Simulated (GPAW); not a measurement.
**Se K-edge XANES of Cu2Se (Berzelianite, F-43m)**

Aim: the dependence of the Se K near-edge features of Cu2Se (Berzelianite, F-43m) on volume.

Main program and level: GPAW 26.7.0; X-ray absorption from dipole matrix elements to empty bands, plane-wave PAW PBE.

This is a report of a sequence of runs, with most program output left out.

The database entry behind the starting cell is an old determination (1945), so it need not match the best structure at ambient conditions.

**1. The starting structure**

Symmetry: F-43m, No. 216, cubic system. Conventional cell: a = 5.840 Å, b = 5.840 Å, c = 5.840 Å, α = 90.00°, β = 90.00°, γ = 90.00°. Nearest to Se lie 10 Cu at 2.53 to 2.92 Å. Nearest to Cu lie 4 Cu at 2.53 Å and 6 Se at 2.92 Å. Nearest to Cu lie 4 Se at 2.53 Å and 4 Cu at 2.53 Å. Farther neighbours and most contacts between anions are not listed.

Coordinates:

```
Se Cu
1.0
     0.00000    2.92000    2.92000
     2.92000    0.00000    2.92000
     2.92000    2.92000    0.00000
Se Cu
1 2
Cartesian
  0.0000 0.0000 0.0000
  2.9200 2.9200 2.9200
  4.3800 4.3800 4.3800
```

**2. The field without a hole**

A plain self-consistent run shows whether there is a gap, which decides the set-up of the core-hole run.

scf.py

```python
import numpy as np
from ase import Atoms
from ase.parallel import parprint, paropen
from gpaw import GPAW, PW, FermiDirac, Mixer, MixerDif, setup_paths
from gpaw.test import gen
setup_paths.insert(0, '.')
gen('Se', name='nch1s', xcname='PBE', corehole=(1, 0, 0), write_xml=True)
from gpaw.mpi import world
world.barrier()

atoms = Atoms('SeCu2',
    cell=[[0, 2.92, 2.92],
     [2.92, 0, 2.92],
     [2.92, 2.92, 0]],
    scaled_positions=[[0, 0, 0],
     [0.5, 0.5, 0.5],
     [0.75, 0.75, 0.75]],
    pbc=True)
atoms.calc = calc = GPAW(legacy_gpaw=True, mode=PW(430), xc='PBE', setups={0: 'nch1s'},
    kpts={'size': (7, 7, 7), 'gamma': True}, occupations=FermiDirac(0.05),
    charge=0, mixer=Mixer(0.1, 5, 50), maxiter=150,
    convergence={'density': 0.0001}, txt='scf.txt')
energy = atoms.get_potential_energy() + calc.get_reference_energy()
ef = calc.get_fermi_level()
out = dict(energy=energy, fermi=ef, forces=atoms.get_forces().tolist())
parprint(f'all-electron energy {energy:.4f} eV, Fermi level {ef:.4f} eV')
ev = np.array([[calc.get_eigenvalues(k, s) for k in range(len(calc.get_ibz_k_points()))] for s in range(calc.get_number_of_spins())])
out['homo'], out['lumo'], out['counts'] = ev[ev < ef].max(), ev[ev > ef].min(), sorted(set((ev < ef).sum((0, 2)).tolist()))
out['filled'] = (ev[:, 0] < ef).sum(1).tolist()
import json
with paropen('out.json', 'w') as f:
    json.dump(out, f)
```

The run is started by

```sh
OMP_NUM_THREADS=1 mpirun -n 2 gpaw python scf.py
```

Elapsed: 7.8 s, on 2 MPI ranks of Arm Neoverse V1, shared host; peak memory 0.17 GiB; 15 s of CPU time.

The mesh shows no gap, so the system is treated as a metal and the core electron is put at the Fermi level (neutral cell).

**3. Supercell without a hole, the energy reference**

The photon energy needs a difference of total energies, so the cell and mesh of the coming hole run are first run without a hole.

scf.py: that of step 2 with these lines changed.

```diff
@@ -10,12 +10,21 @@
 
-atoms = Atoms('SeCu2',
-    cell=[[0, 2.92, 2.92],
-     [2.92, 0, 2.92],
-     [2.92, 2.92, 0]],
+atoms = Atoms('Se4Cu8',
+    cell=[[0, 0, 5.84],
+     [5.84, 0, 0],
+     [0, 5.84, 0]],
     scaled_positions=[[0, 0, 0],
+     [0, 0.5, 0.5],
+     [0.5, 0.5, 0],
+     [0.5, 0, 0.5],
      [0.5, 0.5, 0.5],
-     [0.75, 0.75, 0.75]],
+     [0.5, 0, 0],
+     [0, 0, 0.5],
+     [0, 0.5, 0],
+     [0.75, 0.75, 0.75],
+     [0.75, 0.25, 0.25],
+     [0.25, 0.25, 0.75],
+     [0.25, 0.75, 0.25]],
     pbc=True)
 atoms.calc = calc = GPAW(legacy_gpaw=True, mode=PW(430), xc='PBE', setups={0: 'nch1s'},
-    kpts={'size': (7, 7, 7), 'gamma': True}, occupations=FermiDirac(0.05),
+    kpts={'size': (4, 4, 4), 'gamma': True}, occupations=FermiDirac(0.1),
     charge=0, mixer=Mixer(0.1, 5, 50), maxiter=150,
```

The job ended after 48 s (2 MPI ranks; peak memory 0.27 GiB; 96 s of CPU time).

Reference energy: -624628.087 eV with the cores included.

**4. Spectrum with XCH, Se atom 1**

The holes are 5.8 Å apart. In GPAW the data set carries the hole's charge, so charge=0 means a charged cell and charge=-1 a neutral one. The excited electron is kept in the cell, where it fills the lowest empty states and screens the hole. After the field has converged, empty bands are computed with the density fixed and the dipole matrix elements are summed.

The absorber has 4 Cu at 2.53 Å and 6 Cu at 2.92 Å (10-fold, site symmetry -43m).

xas.py

```python
import numpy as np
from ase import Atoms
from ase.parallel import parprint, paropen
from gpaw import GPAW, PW, FermiDirac, Mixer, MixerDif, setup_paths
from gpaw.test import gen
setup_paths.insert(0, '.')
gen('Se', name='fch1s', xcname='PBE', corehole=(1, 0, 1), write_xml=True)
from gpaw.mpi import world
world.barrier()

atoms = Atoms('Se4Cu8',
    cell=[[0, 0, 5.84],
     [5.84, 0, 0],
     [0, 5.84, 0]],
    scaled_positions=[[0, 0, 0],
     [0, 0.5, 0.5],
     [0.5, 0.5, 0],
     [0.5, 0, 0.5],
     [0.5, 0.5, 0.5],
     [0.5, 0, 0],
     [0, 0, 0.5],
     [0, 0.5, 0],
     [0.75, 0.75, 0.75],
     [0.75, 0.25, 0.25],
     [0.25, 0.25, 0.75],
     [0.25, 0.75, 0.25]],
    pbc=True)
atoms.calc = calc = GPAW(legacy_gpaw=True, mode=PW(430), xc='PBE', setups={0: 'fch1s'},
    kpts={'size': (4, 4, 4), 'gamma': True}, occupations=FermiDirac(0.1),
    charge=-1, mixer=Mixer(0.1, 5, 50), maxiter=150,
    convergence={'density': 0.0001}, txt='scf.txt')
energy = atoms.get_potential_energy() + calc.get_reference_energy()
ef = calc.get_fermi_level()
out = dict(energy=energy, fermi=ef, forces=atoms.get_forces().tolist())
parprint(f'all-electron energy {energy:.4f} eV, Fermi level {ef:.4f} eV')
ev = np.array([[calc.get_eigenvalues(k, s) for k in range(len(calc.get_ibz_k_points()))] for s in range(calc.get_number_of_spins())])
out['homo'], out['lumo'], out['counts'] = ev[ev < ef].max(), ev[ev > ef].min(), sorted(set((ev < ef).sum((0, 2)).tolist()))
out['filled'] = (ev[:, 0] < ef).sum(1).tolist()

from ase.units import Ha
from gpaw.xas import dipole_matrix_elements
nb = int(calc.get_number_of_electrons() / 2) + 121
top, nb = nb, nb + 8 + nb // 12
nscf = calc.fixed_density(kpts={'size': (5, 5, 5), 'gamma': True}, nbands=nb,
    convergence={'bands': top, 'eigenstates': 1e-5}, maxiter=60, txt='nscf.txt')
cell = atoms.cell.array
ops = [cell.T @ U.T @ np.linalg.inv(cell.T) for U in nscf.wfs.kd.symmetry.op_scc]
E = np.arange(-6, 34, 0.1)
fwhm = np.interp(E, [4, 25], [2.33, 3.5])
Y, X, zero, highest = 0, 0, 1e9, 1e9
for spin in range(nscf.get_number_of_spins()):
    wfs = nscf.wfs
    A = dipole_matrix_elements(wfs.setups[0])
    eps = np.zeros((wfs.kd.nibzkpts, nb))
    d = np.zeros((3, A.shape[1], wfs.kd.nibzkpts, nb), complex)
    for kpt in wfs.kpt_u:
        if kpt.s == spin and 0 in kpt.P_ani:
            eps[kpt.k] = kpt.eps_n * Ha
            d[:, :, kpt.k] = (kpt.weight * wfs.nspins / 2) ** 0.5 * np.inner(A, kpt.P_ani[0])
    world.sum(eps)
    world.sum(d)
    T = np.einsum('amkn,bmkn->abkn', d, d.conj()).real
    T = sum(np.einsum('ai,ijkn,bj->abkn', R, T, R) for R in ops) / len(ops)
    empty = eps > ef
    zero, highest = min(zero, eps[empty].min()), min(highest, eps[:, top - 1].min())
    lines = [(eps, T, empty)] if spin == 0 else lines + [(eps, T, empty)]
for eps, T, empty in lines:
    f = np.einsum('aakn->akn', T).reshape(3, -1)
    x = eps.ravel() - zero
    w = np.interp(x, E, fwhm) / 2.35482
    g = np.exp(-0.5 * ((E[:, None] - x) / w) ** 2) / (w * (2 * np.pi) ** 0.5)
    Y = Y + (f * empty.ravel()) @ g.T
    X = X + (f * ~empty.ravel()) @ g.T
out.update(E=E.round(2).tolist(), xas=Y.tolist(), xes=X.tolist(), zero=zero, valid=highest - zero, nk=len(eps), nb=nb)
for i in range(0, len(E), 10):
    parprint(f'{E[i]:7.2f}', *(f'{v:10.3e}' for v in Y[:, i]))
import json
with paropen('out.json', 'w') as f:
    json.dump(out, f)
```

The run is started by

```sh
OMP_NUM_THREADS=1 mpirun -n 2 gpaw python xas.py
```

Elapsed: 2.5 min, on 2 MPI ranks; peak memory 0.39 GiB; 5 min of CPU time.

The Se K spectrum, Se atom 1, excited-electron core hole (neutral cell) (energy from the lowest empty level; intensity scaled to a mean of 1 over the first 20 eV):

```
E (eV)  intensity
  -2.0       0.03
  -1.5       0.09
  -1.0       0.20
  -0.5       0.39
   0.0       0.62
   0.5       0.84
   1.0       1.02
   1.5       1.20
   2.0       1.40
   2.5       1.63
   3.0       1.84
   3.5       1.99
   4.0       2.04
   4.5       1.97
   5.0       1.81
   5.5       1.61
   6.0       1.38
   6.5       1.12
   7.0       0.86
   7.5       0.65
   8.0       0.49
   8.5       0.41
   9.0       0.38
   9.5       0.40
  10.0       0.46
  10.5       0.54
  11.0       0.63
  11.5       0.73
  12.0       0.82
  12.5       0.88
  13.0       0.93
  13.5       0.96
  14.0       0.98
  14.5       0.99
  15.0       0.97
  15.5       0.93
  16.0       0.87
  16.5       0.81
  17.0       0.77
  17.5       0.75
  18.0       0.74
  18.5       0.76
  19.0       0.78
  19.5       0.82
  20.0       0.87
  20.5       0.91
  21.0       0.95
  21.5       0.98
  22.0       0.99
  22.5       1.00
  23.0       1.00
  23.5       1.00
  24.0       1.00
  24.5       0.99
  25.0       0.97
  25.5       0.95
  26.0       0.93
  26.5       0.91
  27.0       0.91
  27.5       0.93
  28.0       0.96
  28.5       1.00
  29.0       1.03
  29.5       1.05
  30.0       1.04
  30.5       1.01
  31.0       0.97
  31.5       0.94
  32.0       0.91
```

Main maxima below 30 eV (height): 4.0 eV (2.04), 14.4 eV (0.99), 23.4 eV (1.00) and 29.6 eV (1.05). A K edge sees empty p states on the absorber.

The energy difference (zero at 12694 eV) isn't read as a photon energy: for so heavy an absorber the terms left out (the hole's spin, the functional's error) amount to tens of eV or more.

**5. Reference energy of the supercell**

The cell and mesh change for the next run, so it gets a reference energy of its own.

The cell differs from the one that the last finished run ended in (a 5.840 → 5.659 Å, b 5.840 → 5.659 Å, c 5.840 → 5.659 Å).

scf.py: that of step 3 with these lines changed.

```diff
@@ -11,5 +11,5 @@
 atoms = Atoms('Se4Cu8',
-    cell=[[0, 0, 5.84],
-     [5.84, 0, 0],
-     [0, 5.84, 0]],
+    cell=[[0, 0, 5.65926431],
+     [5.65926431, 0, 0],
+     [0, 5.65926431, 0]],
     scaled_positions=[[0, 0, 0],
@@ -28,3 +28,3 @@
 atoms.calc = calc = GPAW(legacy_gpaw=True, mode=PW(430), xc='PBE', setups={0: 'nch1s'},
-    kpts={'size': (4, 4, 4), 'gamma': True}, occupations=FermiDirac(0.1),
+    kpts={'size': (5, 5, 5), 'gamma': True}, occupations=FermiDirac(0.1),
     charge=0, mixer=Mixer(0.1, 5, 50), maxiter=150,
```

The run is started by

```sh
OMP_NUM_THREADS=1 mpirun -n 2 gpaw python scf.py
```

Run time: 42 s. Hardware: 2 MPI ranks; peak memory 0.26 GiB.

Reference energy: -624627.685 eV with the cores included.

**6. Spectrum with XCH, Se atom 1**

Shorter bonds are expected to push antibonding states and scattering resonances up, and longer ones down; the cell is scaled to test that.

Changed against the first core-hole run: volume scale from 1 to 0.91; the field's mesh follows (4×4×4 to 5×5×5).

xas.py: that of step 4 with these lines changed.

```diff
@@ -11,5 +11,5 @@
 atoms = Atoms('Se4Cu8',
-    cell=[[0, 0, 5.84],
-     [5.84, 0, 0],
-     [0, 5.84, 0]],
+    cell=[[0, 0, 5.65926431],
+     [5.65926431, 0, 0],
+     [0, 5.65926431, 0]],
     scaled_positions=[[0, 0, 0],
@@ -28,3 +28,3 @@
 atoms.calc = calc = GPAW(legacy_gpaw=True, mode=PW(430), xc='PBE', setups={0: 'fch1s'},
-    kpts={'size': (4, 4, 4), 'gamma': True}, occupations=FermiDirac(0.1),
+    kpts={'size': (5, 5, 5), 'gamma': True}, occupations=FermiDirac(0.1),
     charge=-1, mixer=Mixer(0.1, 5, 50), maxiter=150,
@@ -41,3 +41,3 @@
 from gpaw.xas import dipole_matrix_elements
-nb = int(calc.get_number_of_electrons() / 2) + 121
+nb = int(calc.get_number_of_electrons() / 2) + 111
 top, nb = nb, nb + 8 + nb // 12
```

The run is started by

```sh
OMP_NUM_THREADS=1 mpirun -n 2 gpaw python xas.py
```

Wall time 2.3 min (2 MPI ranks); peak memory 0.38 GiB; 4.6 min of CPU time.

```
E (eV)  first run  this run
  -2.0       0.03      0.02
  -1.0       0.20      0.17
   0.0       0.62      0.56
   1.0       1.02      0.96
   2.0       1.40      1.35
   3.0       1.84      1.82
   4.0       2.04      2.06
   5.0       1.81      1.88
   6.0       1.38      1.50
   7.0       0.86      1.01
   8.0       0.49      0.59
   9.0       0.38      0.40
  10.0       0.46      0.41
  11.0       0.63      0.55
  12.0       0.82      0.74
  13.0       0.93      0.87
  14.0       0.98      0.93
  15.0       0.97      0.97
  16.0       0.87      0.93
  17.0       0.77      0.81
  18.0       0.74      0.73
  19.0       0.78      0.72
  20.0       0.87      0.76
  21.0       0.95      0.84
  22.0       0.99      0.93
  23.0       1.00      0.98
  24.0       1.00      1.00
  25.0       0.97      1.01
  26.0       0.93      0.98
  27.0       0.91      0.93
  28.0       0.96      0.88
  29.0       1.03      0.90
  30.0       1.04      0.98
```

Against the first run the r.m.s. difference is 7 %. The highest intensity below 24 eV stays at 4.0 eV.

The photon energy of the zero moves by +0.35 eV.

**7. Reference energy of the supercell**

The cell differs from the one that the last finished run ended in (a 5.659 → 5.781 Å, b 5.659 → 5.781 Å, c 5.659 → 5.781 Å).

scf.py: that of step 5 with these lines changed.

```diff
@@ -11,5 +11,5 @@
 atoms = Atoms('Se4Cu8',
-    cell=[[0, 0, 5.65926431],
-     [5.65926431, 0, 0],
-     [0, 5.65926431, 0]],
+    cell=[[0, 0, 5.78100607],
+     [5.78100607, 0, 0],
+     [0, 5.78100607, 0]],
     scaled_positions=[[0, 0, 0],
@@ -28,3 +28,3 @@
 atoms.calc = calc = GPAW(legacy_gpaw=True, mode=PW(430), xc='PBE', setups={0: 'nch1s'},
-    kpts={'size': (5, 5, 5), 'gamma': True}, occupations=FermiDirac(0.1),
+    kpts={'size': (4, 4, 4), 'gamma': True}, occupations=FermiDirac(0.1),
     charge=0, mixer=Mixer(0.1, 5, 50), maxiter=150,
```

The run is started by

```sh
OMP_NUM_THREADS=1 mpirun -n 2 gpaw python scf.py
```

Wall time 37 s (2 MPI ranks); peak memory 0.27 GiB.

Reference energy: -624628.066 eV with the cores included.

**8. Spectrum with XCH, Se atom 1**

Changed against the first core-hole run: volume scale from 1 to 0.97.

xas.py: that of step 6 with these lines changed.

```diff
@@ -11,5 +11,5 @@
 atoms = Atoms('Se4Cu8',
-    cell=[[0, 0, 5.65926431],
-     [5.65926431, 0, 0],
-     [0, 5.65926431, 0]],
+    cell=[[0, 0, 5.78100607],
+     [5.78100607, 0, 0],
+     [0, 5.78100607, 0]],
     scaled_positions=[[0, 0, 0],
@@ -28,3 +28,3 @@
 atoms.calc = calc = GPAW(legacy_gpaw=True, mode=PW(430), xc='PBE', setups={0: 'fch1s'},
-    kpts={'size': (5, 5, 5), 'gamma': True}, occupations=FermiDirac(0.1),
+    kpts={'size': (4, 4, 4), 'gamma': True}, occupations=FermiDirac(0.1),
     charge=-1, mixer=Mixer(0.1, 5, 50), maxiter=150,
@@ -41,3 +41,3 @@
 from gpaw.xas import dipole_matrix_elements
-nb = int(calc.get_number_of_electrons() / 2) + 111
+nb = int(calc.get_number_of_electrons() / 2) + 118
 top, nb = nb, nb + 8 + nb // 12
```

The run is started by

```sh
OMP_NUM_THREADS=1 mpirun -n 2 gpaw python xas.py
```

Wall time 2.4 min (2 MPI ranks); peak memory 0.39 GiB.

```
E (eV)  first run  this run
  -2.0       0.03      0.03
  -1.0       0.20      0.20
   0.0       0.62      0.61
   1.0       1.02      1.01
   2.0       1.40      1.38
   3.0       1.84      1.84
   4.0       2.04      2.05
   5.0       1.81      1.84
   6.0       1.38      1.42
   7.0       0.86      0.91
   8.0       0.49      0.52
   9.0       0.38      0.38
  10.0       0.46      0.44
  11.0       0.63      0.60
  12.0       0.82      0.79
  13.0       0.93      0.91
  14.0       0.98      0.97
  15.0       0.97      0.98
  16.0       0.87      0.89
  17.0       0.77      0.77
  18.0       0.74      0.74
  19.0       0.78      0.76
  20.0       0.87      0.83
  21.0       0.95      0.92
  22.0       0.99      0.98
  23.0       1.00      1.00
  24.0       1.00      1.00
  25.0       0.97      0.99
  26.0       0.93      0.94
  27.0       0.91      0.90
  28.0       0.96      0.92
  29.0       1.03      0.99
  30.0       1.04      1.04
  31.0       0.97      1.01
```

The scaled spectrum changes by 2 % r.m.s. The highest intensity below 24 eV stays at 4.0 eV.

The photon energy of the zero moves by +0.11 eV.

**9. Reference energy of the supercell**

The cell changes for the next run, so it gets a reference energy of its own.

The cell differs from the one that the last finished run ended in (a 5.781 → 5.898 Å, b 5.781 → 5.898 Å, c 5.781 → 5.898 Å).

scf.py: that of step 7 with these lines changed.

```diff
@@ -11,5 +11,5 @@
 atoms = Atoms('Se4Cu8',
-    cell=[[0, 0, 5.78100607],
-     [5.78100607, 0, 0],
-     [0, 5.78100607, 0]],
+    cell=[[0, 0, 5.89782554],
+     [5.89782554, 0, 0],
+     [0, 5.89782554, 0]],
     scaled_positions=[[0, 0, 0],
```

The run is started by

```sh
OMP_NUM_THREADS=1 mpirun -n 2 gpaw python scf.py
```

Elapsed: 55 s, on 2 MPI ranks; peak memory 0.28 GiB; 1.8 min of CPU time.

Reference energy: -624628.012 eV with the cores included.

[end of part 1 of 2]

[Logs are printed without paths, hosts, clocks, repeated set-up lines and the standing remarks that a program may print on its own settings, such as how far it seeks lower states.]

[Hosts, paths, dates, database ids (printed as entryN), source tags and the programs' standing remarks are cut or masked in the printed files.]

[Lists of maxima count a maximum above −3 eV only where it reaches 4 % of the highest in the window and stands out from its surroundings by 2 % of it (1.5 % where it reaches 55 %); shoulders and weaker maxima are passed over, and of the rest the first, up to two pre-edge ones and the few strongest are named.]
